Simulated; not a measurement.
## Bands by layer and vacuum level of trilayer ZrSeS

Aim: the bands that angle-resolved photoemission would see on trilayer ZrSeS, and the vacuum level.

Program: an electronic-structure code. Level of theory: DFT, LDA, plane-wave PAW, default files, scalar-relativistic, in the first sound run; inputs show where later runs differ. Results are calculated unless marked as measured.

Most raw output is cut from this account.

### Step 1. The structure

The structure is trigonal, space group P3m1 (No. 156). The conventional cell has a = 3.750 Å, b = 3.750 Å, c = 6.235 Å, α = 90.00°, β = 90.00°, γ = 120.00°. Nearest to Zr lie 3 S at 2.57 Å and 3 Se at 2.70 Å. Nearest to Se lie 3 Zr at 2.70 Å. Nearest to S lie 3 Zr at 2.57 Å. Farther neighbours and most contacts between anions are not listed.

### Step 2. The crystal that the slab is cut from

The crystal itself, as given and without relaxation, is the reference for what the surface changes.

input.yaml

```yaml
crystal:
  lattice:
    - [3.7500238339, 0.0, 0.0]
    - [-1.8750119169, 3.2476159049, 0.0]
    - [0.0, 0.0, 6.2348208942]
  atoms:
    - { symbol: Zr, position: [0.0, 0.0, 0.01250955] }
    - { symbol: Se, position: [0.6666666667, 0.3333333333, 0.75337843] }
    - { symbol: S, position: [0.3333333333, 0.6666666667, 0.23411203] }
kpoints:
  mp_grid: { grid: [12, 12, 6] }
scf:
  occupations: { method: fermi_dirac, width: 0.02 }
  n_extra_bands: 12
hamiltonian:
  xc: lda
  pseudopotentials: { kind: paw }
output:
  forces: true
  stress: true
  efg: { contact_densities: true }
  dos:
    projected: true
    de: 0.05
    e_range: [-30, 12]
    nscf_kmesh: { grid: [12, 12, 6] }
```

Started as:

```sh
> dft run input.yaml --threads 4 --pin off --max-ram 8192MiB --backend cpu --events-out ev --progress --plain --runs-dir out
```

Run time: 9.9 s. Hardware: 4 threads of Arm Neoverse V2, shared host; peak memory 0.59 GiB.

This step gave:

```
free energy                                    : -10334.5638 eV
Fermi energy                                   : 7.426 eV
symmetry operations                            : 6
pressure                                       : -4.410 GPa
gap on the k-mesh                              : 0.5871 eV
zero of energy                                 : valence-band maximum
share of occupied states in no projected shell : 0.0058 of the occupied states in the window
```

Maxima picked by a test of local sharpness, so broad peaks and shoulders can be missing; peaks within 0.45 eV of a curve's cut are left out. Valence peaks, by row:

| photon energy (eV) | binding energy (eV) | height (% of the maximum within 13 eV) | main shell | its share (%) |
| --- | --- | --- | --- | --- |
| 21.2 | 3.309 | 64.84 | Zr 4d | 52.73 |
| 21.2 | 2.709 | 100 | Zr 4d | 63.73 |
| 21.2 | 1.259 | 60.55 | Se 4p | 52.87 |
| 60 | 27.21 | 63.09 | Zr 4p | 98.81 |
| 60 | 11.86 | 50.14 | S 3s | 62.43 |
| 60 | 3.859 | 50.69 | S 3p | 70.25 |
| 60 | 3.309 | 67.73 | S 3p | 68.31 |
| 60 | 2.709 | 100 | S 3p | 71.19 |
| 60 | 1.209 | 51.78 | S 3p | 57.37 |
| 1487 | 27.21 | 194.9 | Zr 4p | 99.48 |
| 1487 | 11.86 | 100 | Se 4s | 48.54 |
| 1487 | 3.359 | 78.01 | Se 4p | 44.58 |
| 1487 | 2.709 | 100 | Zr 4d | 37.18 |
| 1487 | 2.359 | 84.88 | Se 4p | 46.92 |
| 1487 | 1.259 | 88.58 | Se 4p | 70.14 |
| 5950 | 27.21 | 145.5 | Zr 4p | 99.5 |
| 5950 | 11.86 | 100 | Se 4s | 63.88 |
| 5950 | 3.359 | 34.35 | Se 4p | 59.03 |
| 5950 | 2.709 | 35.62 | Se 4p | 50.88 |
| 5950 | 2.309 | 36.91 | Se 4p | 65.53 |
| 5950 | 1.259 | 44.37 | Se 4p | 81.66 |

The spectra weight each projected shell by its atomic cross section (Dirac–Hartree–Slater) and angular factor, for linear light with the analyser at 54.7° from the polarisation. Broadening, on top of any smearing of the DOS itself: a Gaussian of 0.1 eV and a Lorentzian of 0.05 eV plus 0.08 times the binding energy (full widths), Fermi edge at 300 K. Curves are cut 10 eV under the photon energy, above any shell that the free atom's threshold puts out of reach, or at the lower edge of the window: 10.7 eV at 21.2 eV, 28.9 eV at 60 eV, 28.9 eV at 1486.7 eV and 28.9 eV at 5950 eV. Dipole terms alone, which is rough above 3 keV; no background, satellites or final-state effects.

How the area divides among the shells (%):

| shell | 21.2 eV | 60 eV | 1486.7 eV | 5950 eV |
| --- | --- | --- | --- | --- |
| Zr 4p | 0.0 | 37.6 | 55.7 | 58.6 |
| Zr 4d | 49.2 | 7.9 | 7.2 | 1.9 |
| Se 4s | 0.0 | 5.8 | 9.0 | 16.7 |
| Se 4p | 32.9 | 7.0 | 14.2 | 11.7 |
| S 3s | 0.0 | 11.9 | 7.9 | 8.3 |
| S 3p | 17.8 | 29.3 | 5.4 | 1.6 |

At this lattice the functional leaves a pressure of -4.4 GPa, which narrows the bands against the functional's own equilibrium.

### Step 3. Relaxation

System of this step: ZrSeS. The cell holds 9 atoms: 3 S, 3 Zr and 3 Se. Its edges and angles: a = 3.750 Å, b = 3.750 Å, c = 30.467 Å, α = 90.0°, β = 90.0°, γ = 120.0°. It derives from ZrSeS. How the cell was made: sheets cut from a layered crystal; 3 sheets. Regions: L1, 1 atom (1 S); L2, 1 atom (1 Zr); L3, 1 atom (1 Se); mid, 1 atom (1 Zr); rest, 5 atoms (2 S, 2 Se and 1 Zr). Vacuum lies along c.

Levels and vacuum steps follow bond lengths, so the atoms are relaxed first. A dipole correction cancels the field between unlike faces. A dispersion term is on, which sets the spacing of the sheets. Its parameters are those fitted for PBE, a rough choice beside LDA, which binds strongly by itself.

input.yaml

```yaml
crystal:
  lattice:
    - [3.750023834, 0.0, 0.0]
    - [-1.875011917, 3.247615905, 0.0]
    - [0.0, 0.0, 30.4669296822]
  atoms:
    - { symbol: S, position: [0.333333333, 0.666666667, 0.753831447] }
    - { symbol: Zr, position: [0.0, 0.0, 0.708482218] }
    - { symbol: Se, position: [0.666666667, 0.333333333, 0.655453044] }
    - { symbol: S, position: [0.333333333, 0.666666667, 0.549189202] }
    - { symbol: Zr, position: [0.0, 0.0, 0.503839973] }
    - { symbol: Se, position: [0.666666667, 0.333333333, 0.450810798] }
    - { symbol: S, position: [0.333333333, 0.666666667, 0.344546956] }
    - { symbol: Zr, position: [0.0, 0.0, 0.299197727] }
    - { symbol: Se, position: [0.666666667, 0.333333333, 0.246168553] }
kpoints:
  mp_grid: { grid: [6, 6, 1] }
scf:
  occupations: { method: fermi_dirac, width: 0.02 }
  n_extra_bands: 9
hamiltonian:
  xc: lda
  pseudopotentials: { kind: paw }
  dispersion: d3bj
output:
  forces: true
  write_potential: true
  volumetric_format: []
efield:
  axis: 3
  dipole_correction: true
relax:
  f_tol: 0.03
  max_steps: 45
```

Run time: 25 s. Hardware: 4 threads; peak memory 0.82 GiB.

The steps of the relaxation:

| step | energy less that of the first step (eV) | largest force component (eV/Å) |
| --- | --- | --- |
| 1 | 0.0000 | 0.5421 |
| 2 | -0.0450 | 0.6484 |
| 3 | -0.1924 | 0.1674 |
| 4 | -0.2938 | 0.1059 |
| 5 | -0.3633 | 0.0698 |
| 6 | -0.3720 | 0.0467 |
| 7 | -0.3786 | 0.0124 |
| 8 | -0.3786 | 0.0125 |

The run keeps the 6 symmetry operations that it works with, so distortions that break them were not tested.

The atoms that moved most (Å):

| atom | dx | dy | dz | length |
| --- | --- | --- | --- | --- |
| S1 | 0.000 | 0.000 | -0.795 | 0.795 |
| Se9 | 0.000 | 0.000 | 0.791 | 0.791 |
| Zr8 | 0.000 | 0.000 | 0.744 | 0.744 |
| Zr2 | 0.000 | 0.000 | -0.738 | 0.738 |
| Se3 | 0.000 | 0.000 | -0.696 | 0.696 |
| S7 | 0.000 | 0.000 | 0.694 | 0.694 |
| S4 | 0.000 | 0.000 | -0.050 | 0.050 |
| Se6 | 0.000 | 0.000 | 0.048 | 0.048 |

This step gave:

| Property | Result |
| --- | --- |
| free energy | -31006.7364 eV |
| Fermi energy | 2.433 eV |
| gap on the k-mesh | 0.6403 eV |
| ionisation potential, upper face | 5.882 eV |
| upper vacuum level less the lowest empty level (Kohn–Sham affinity) | 5.242 eV |
| ionisation potential, lower face | 6.092 eV |

Moves this large partly reflect the lattice, which isn't this functional's own: the parent crystal stands at -4.4 GPa.

### Step 4. Layer-resolved bands, DOS and potential

The main run: bands along the zone's path, each state's share in the top and middle regions, the DOS and the planar potential.

input.yaml

```yaml
crystal:
  lattice:
    - [3.750023834, 0.0, 0.0]
    - [-1.875011917, 3.247615905, 0.0]
    - [0.0, 0.0, 30.4669296822]
  atoms:
    - { symbol: S, position: [0.3333333333, 0.6666666667, 0.7277272597] }
    - { symbol: Zr, position: [0.0, 0.0, 0.6842556384] }
    - { symbol: Se, position: [0.6666666667, 0.3333333333, 0.632606024] }
    - { symbol: S, position: [0.3333333333, 0.6666666667, 0.5475591502] }
    - { symbol: Zr, position: [0.0, 0.0, 0.5039188504] }
    - { symbol: Se, position: [0.6666666667, 0.3333333333, 0.452400638] }
    - { symbol: S, position: [0.3333333333, 0.6666666667, 0.3673105285] }
    - { symbol: Zr, position: [0.0, 0.0, 0.3236099035] }
    - { symbol: Se, position: [0.6666666667, 0.3333333333, 0.2721319253] }
kpoints:
  mp_grid: { grid: [12, 12, 1] }
scf:
  occupations: { method: fermi_dirac, width: 0.02 }
  n_extra_bands: 12
hamiltonian:
  xc: lda
  pseudopotentials: { kind: paw }
output:
  forces: true
  write_potential: true
  volumetric_format: []
  efg: { contact_densities: true }
  dos:
    projected: true
    de: 0.05
    e_range: [-30, 12]
    method: { smearing: { sigma: 0.12, scheme: gaussian } }
  eigenstates:
    kpoints:
      - [0.33333333, 0.33333333, 0.0]
      - [0.31666667, 0.31666667, 0.0]
      - [0.3, 0.3, 0.0]
      - [0.28333333, 0.28333333, 0.0]
      - [0.26666667, 0.26666667, 0.0]
      - [0.25, 0.25, 0.0]
      # [... 40 more points ...]
      - [0.36666667, 0.26666667, 0.0]
      - [0.35, 0.3, 0.0]
    e_range: [-8.0, 6.0]
    unfold:
      supercell_matrix: [[1, 0, 0], [0, 1, 0], [0, 0, 1]]
      layers:
        axis: 3
        edges: [0.140842, 0.341759, 0.430633, 0.569226, 0.658431, 0.859016]
efield:
  axis: 3
  dipole_correction: true
```

Wall time 47 s (4 threads); peak memory 1.3 GiB; 3.1 min of CPU time.

This step gave:

```yaml
free_energy: -31003.6304 eV
fermi_energy: 2.457 eV
gap_on_the_k_mesh: 0.6402 eV
share_of_occupied_states_in_no_projected_shell: 0.0057 of the occupied states in the window
ionisation_potential_upper_face: 5.884 eV
upper_vacuum_level_less_the_lowest_empty_level_kohn_sham_affinity: 5.244 eV
ionisation_potential_lower_face: 6.075 eV
```

A(k,E), total over k along the path and E. Zero: valence-band maximum.

Ten even steps from '_' (0.07 eV⁻¹) to '@' (7.42 eV⁻¹), each cell a mean:
```
____......::::::::::..______..::::::....____________________
::::....::::::::....____________....::::::::::::::::::..::::
********++++======--::......::--====++####%%%%%%%%%%%%##****
++++++++++++==------============++**++==--::::::::::--==++++
++++++++++++**####**==------==**==::....__________..::==++++
........::::----==++%%@@@@@@%%**++==--::::......::====::....
________________......------::....::::--==========::________
________________..::--++**++--::................____________
__________..::----==##@@%%@@##++==----::..........__________
____..::--======++####==----**********++==========::....____
--==++++==--==++++++--::....--++----==++**++++++****++++==--
@@%%********++====::....::....::==--::--==========****##%%@@
****####**++++==::..............::==++==++++******##%%##****
--==++**################%%########################******==--
####++++++****************************++==------======++**##
@@%%####****====----::::::::::------==++==--::::::::--++##@@
..::::::::::::::::::::::::::::::::::::--====------======::::
______________________......______________..::----::..______
____________________________________________________________
____________________________________________________________
____________________________________________________________
____________________________________________________________
```
Columns: k along the path (Å⁻¹) from 0 to 2.64; rows upwards: E (eV) from -7.38 to 3.93.

A(k,E), top over k along the path and E. Zero: valence-band maximum.

Ten even steps from '_' (0.02 eV⁻¹) to '@' (1.95 eV⁻¹), each cell a mean:
```
____....::::------::..______..::----::..____________________
::::....::::::::....____________......::::::::::::::....::::
****####**++======--....____..::--==++**%%@@@@@@@@@@@@##****
******++++++==--::--====--========**++====----------==++****
++++++++++++**####**==--::--==++==::......________..::==++++
........::::----==**%%@@@@@@%%**++==--::::......::--==::....
__________________....--==--::....::----==========::________
________________......::--::::....________......____________
____________..::::::==++==++==--::::......__________________
______..::----::--====--::::========----::::::::::....______
::::----::..::------::......::--::::::------------------::::
##**==------------..............::::..::::::::::----====**##
********++++==--::..............::------==++++******##******
::--++**##****##########%%##########%%%%%%%%%%%%##******==::
##**++==++##%%%%######################++----------======**##
##********++==--------::::::----------==--::......::::==**##
....................::::::::::::......::------::::------....
__________________________________________..::::::....______
____________________________________________________________
____________________________________________________________
____________________________________________________________
____________________________________________________________
```
Columns: k along the path (Å⁻¹) from 0 to 2.64; rows upwards: E (eV) from -7.38 to 3.93.

A(k,E), middle over k along the path and E. Zero: valence-band maximum.

Values in eV⁻¹, 12 rows by 16 columns, each cell a mean:
```
0.30 0.34 0.45 0.49 0.46 0.31 0.16 0.23 0.39 0.42 0.36 0.35 0.36 0.33 0.31 0.30
1.44 1.42 1.30 1.01 0.85 0.74 0.56 0.66 0.86 1.23 1.43 1.48 1.51 1.54 1.53 1.45
1.02 1.05 1.10 1.32 1.53 1.48 1.16 1.32 1.28 0.70 0.34 0.25 0.23 0.40 0.85 1.00
0.15 0.16 0.20 0.26 0.34 0.68 1.33 1.01 0.67 0.73 0.77 0.77 0.77 0.64 0.25 0.15
0.11 0.13 0.19 0.44 0.67 1.22 1.78 1.55 0.91 0.61 0.46 0.36 0.32 0.22 0.13 0.11
0.67 0.84 0.87 0.95 1.21 1.13 0.45 0.76 1.21 1.13 1.17 1.12 1.13 1.01 0.83 0.67
1.60 1.42 1.39 1.18 0.86 0.36 0.38 0.35 0.62 0.92 0.97 1.15 1.19 1.40 1.47 1.59
0.95 1.19 1.30 1.49 1.56 1.65 1.71 1.68 1.59 1.56 1.32 1.25 1.27 1.19 1.19 0.96
1.71 1.44 1.31 1.05 0.76 0.55 0.47 0.49 0.66 0.88 1.10 0.81 0.61 0.71 1.17 1.69
0.20 0.23 0.20 0.18 0.22 0.33 0.36 0.35 0.28 0.21 0.30 0.60 0.75 0.71 0.44 0.21
0.06 0.06 0.05 0.05 0.05 0.05 0.05 0.05 0.05 0.05 0.05 0.07 0.09 0.08 0.06 0.06
0.03 0.03 0.03 0.02 0.02 0.02 0.02 0.02 0.02 0.02 0.03 0.03 0.03 0.03 0.03 0.03
```
Columns: k along the path (Å⁻¹) from 0 to 2.64; rows upwards: E (eV) from -7.38 to 3.93.

A(k,E), bottom over k along the path and E. Zero: valence-band maximum.

Ten even steps from '0' (0.01 eV⁻¹) to '9' (1.87 eV⁻¹), each cell a mean:
```
001112222110000121100000000000
222223221000000011122333322222
776654444321111234678899999877
555554432333333356532222223455
455555677753234532110000012444
111112223478997544322111233111
000000000112321111223333210000
000000001125653211100000000000
000001233478677543221111100000
001234336663335666655555421100
344433454531112432355666665443
986676444111211143223334456789
456653441111111124433344457754
344456644455555444676655533443
754444444444334444433322233456
333332222222222222222111112333
001100011111111111112222222210
000000000000000000000011110000
000000000000000000000000000000
000000000000000000000000000000
000000000000000000000000000000
000000000000000000000000000000
```
Columns: k along the path (Å⁻¹) from 0 to 2.64; rows upwards: E (eV) from -7.38 to 3.93.

Peaks of A(k,E) at the labelled points: for each region the eleven nearest the zero at most, each over 6 % of that point's highest, and the highest may be left out; weight and spread sum the levels within three half widths or 0.3 eV, so near peaks share levels. Peaks of the spectral function, the first 40 of 75 rows:

| point | weight on | E (eV) | A (1/eV) | weight near the peak | rms spread of levels (eV) |
| --- | --- | --- | --- | --- | --- |
| K | total | -3.96 | 8.724 | 9 | 0.247 |
| K | total | -1.98 | 8.639 | 9 | 0.264 |
| K | total | 1.68 | 5.084 | 4 | 0.261 |
| K | total | 2.44 | 6.342 | 6 | 0.223 |
| K | top | -3.84 | 2.414 | 1.932 | 0.178 |
| K | top | -2.44 | 1.422 | 1.759 | 0.236 |
| K | top | -2.1 | 1.661 | 1.831 | 0.259 |
| K | top | 1.62 | 1.485 | 0.853 | 0.037 |
| K | top | 2.32 | 1.646 | 1.428 | 0.21 |
| K | middle | -4.02 | 2.984 | 2.521 | 0.23 |
| K | middle | -3.46 | 1.368 | 2.069 | 0.25 |
| K | middle | -1.9 | 2.115 | 2.204 | 0.262 |
| K | middle | 1.68 | 1.656 | 1.283 | 0.258 |
| K | middle | 2.4 | 2.029 | 1.847 | 0.24 |
| K | bottom | -3.42 | 1.709 | 1.353 | 0.197 |
| K | bottom | -2 | 2.32 | 2.035 | 0.21 |
| K | bottom | 1.72 | 1.26 | 0.737 | 0.103 |
| K | bottom | 2.48 | 1.882 | 1.561 | 0.173 |
| Γ | total | -4.84 | 2.012 | 2 | 0.273 |
| Γ | total | -4.3 | 2.273 | 2 | 0.273 |
| Γ | total | -3.2 | 9.634 | 7 | 0.158 |
| Γ | total | -1.86 | 2.135 | 1 | 0 |
| Γ | total | -0.92 | 2.711 | 3 | 0.269 |
| Γ | total | -0.18 | 8.683 | 7 | 0.134 |
| Γ | total | 1.06 | 9.643 | 6 | 0.043 |
| Γ | total | 2.1 | 4.738 | 3 | 0.072 |
| Γ | top | -4.82 | 0.375 | 0.496 | 0.253 |
| Γ | top | -4.3 | 0.713 | 0.496 | 0.253 |
| Γ | top | -3.22 | 2.776 | 1.989 | 0.149 |
| Γ | top | -1.86 | 0.385 | 0.163 | 0 |
| Γ | top | -0.94 | 0.594 | 0.537 | 0.285 |
| Γ | top | -0.24 | 1.312 | 0.949 | 0.123 |
| Γ | top | 1 | 2.786 | 1.715 | 0.022 |
| Γ | top | 2.04 | 1.094 | 0.655 | 0.056 |
| Γ | middle | -4.84 | 0.708 | 0.44 | 0.167 |
| Γ | middle | -3.22 | 3.135 | 2.267 | 0.152 |
| Γ | middle | -1.86 | 0.581 | 0.267 | 0 |
| Γ | middle | -0.32 | 2.48 | 2.205 | 0.152 |
| Γ | middle | 1.04 | 3.23 | 1.981 | 0.031 |
| Γ | middle | 2.1 | 1.398 | 0.874 | 0.071 |

(Continued in part 2 of 3.)

[Logs are printed without paths, hosts, clocks, repeated set-up lines and the standing remarks that a program may print on its own settings, such as how far it seeks lower states.]

[Hosts, paths, dates, database ids (printed as entryN), source tags and the programs' standing remarks are cut or masked in the printed files.]

[Maps of the electrostatic potential energy from the program leave out the sawtooth potential of an applied field or a dipole correction, so their vacuum need not be flat; work functions include it.]
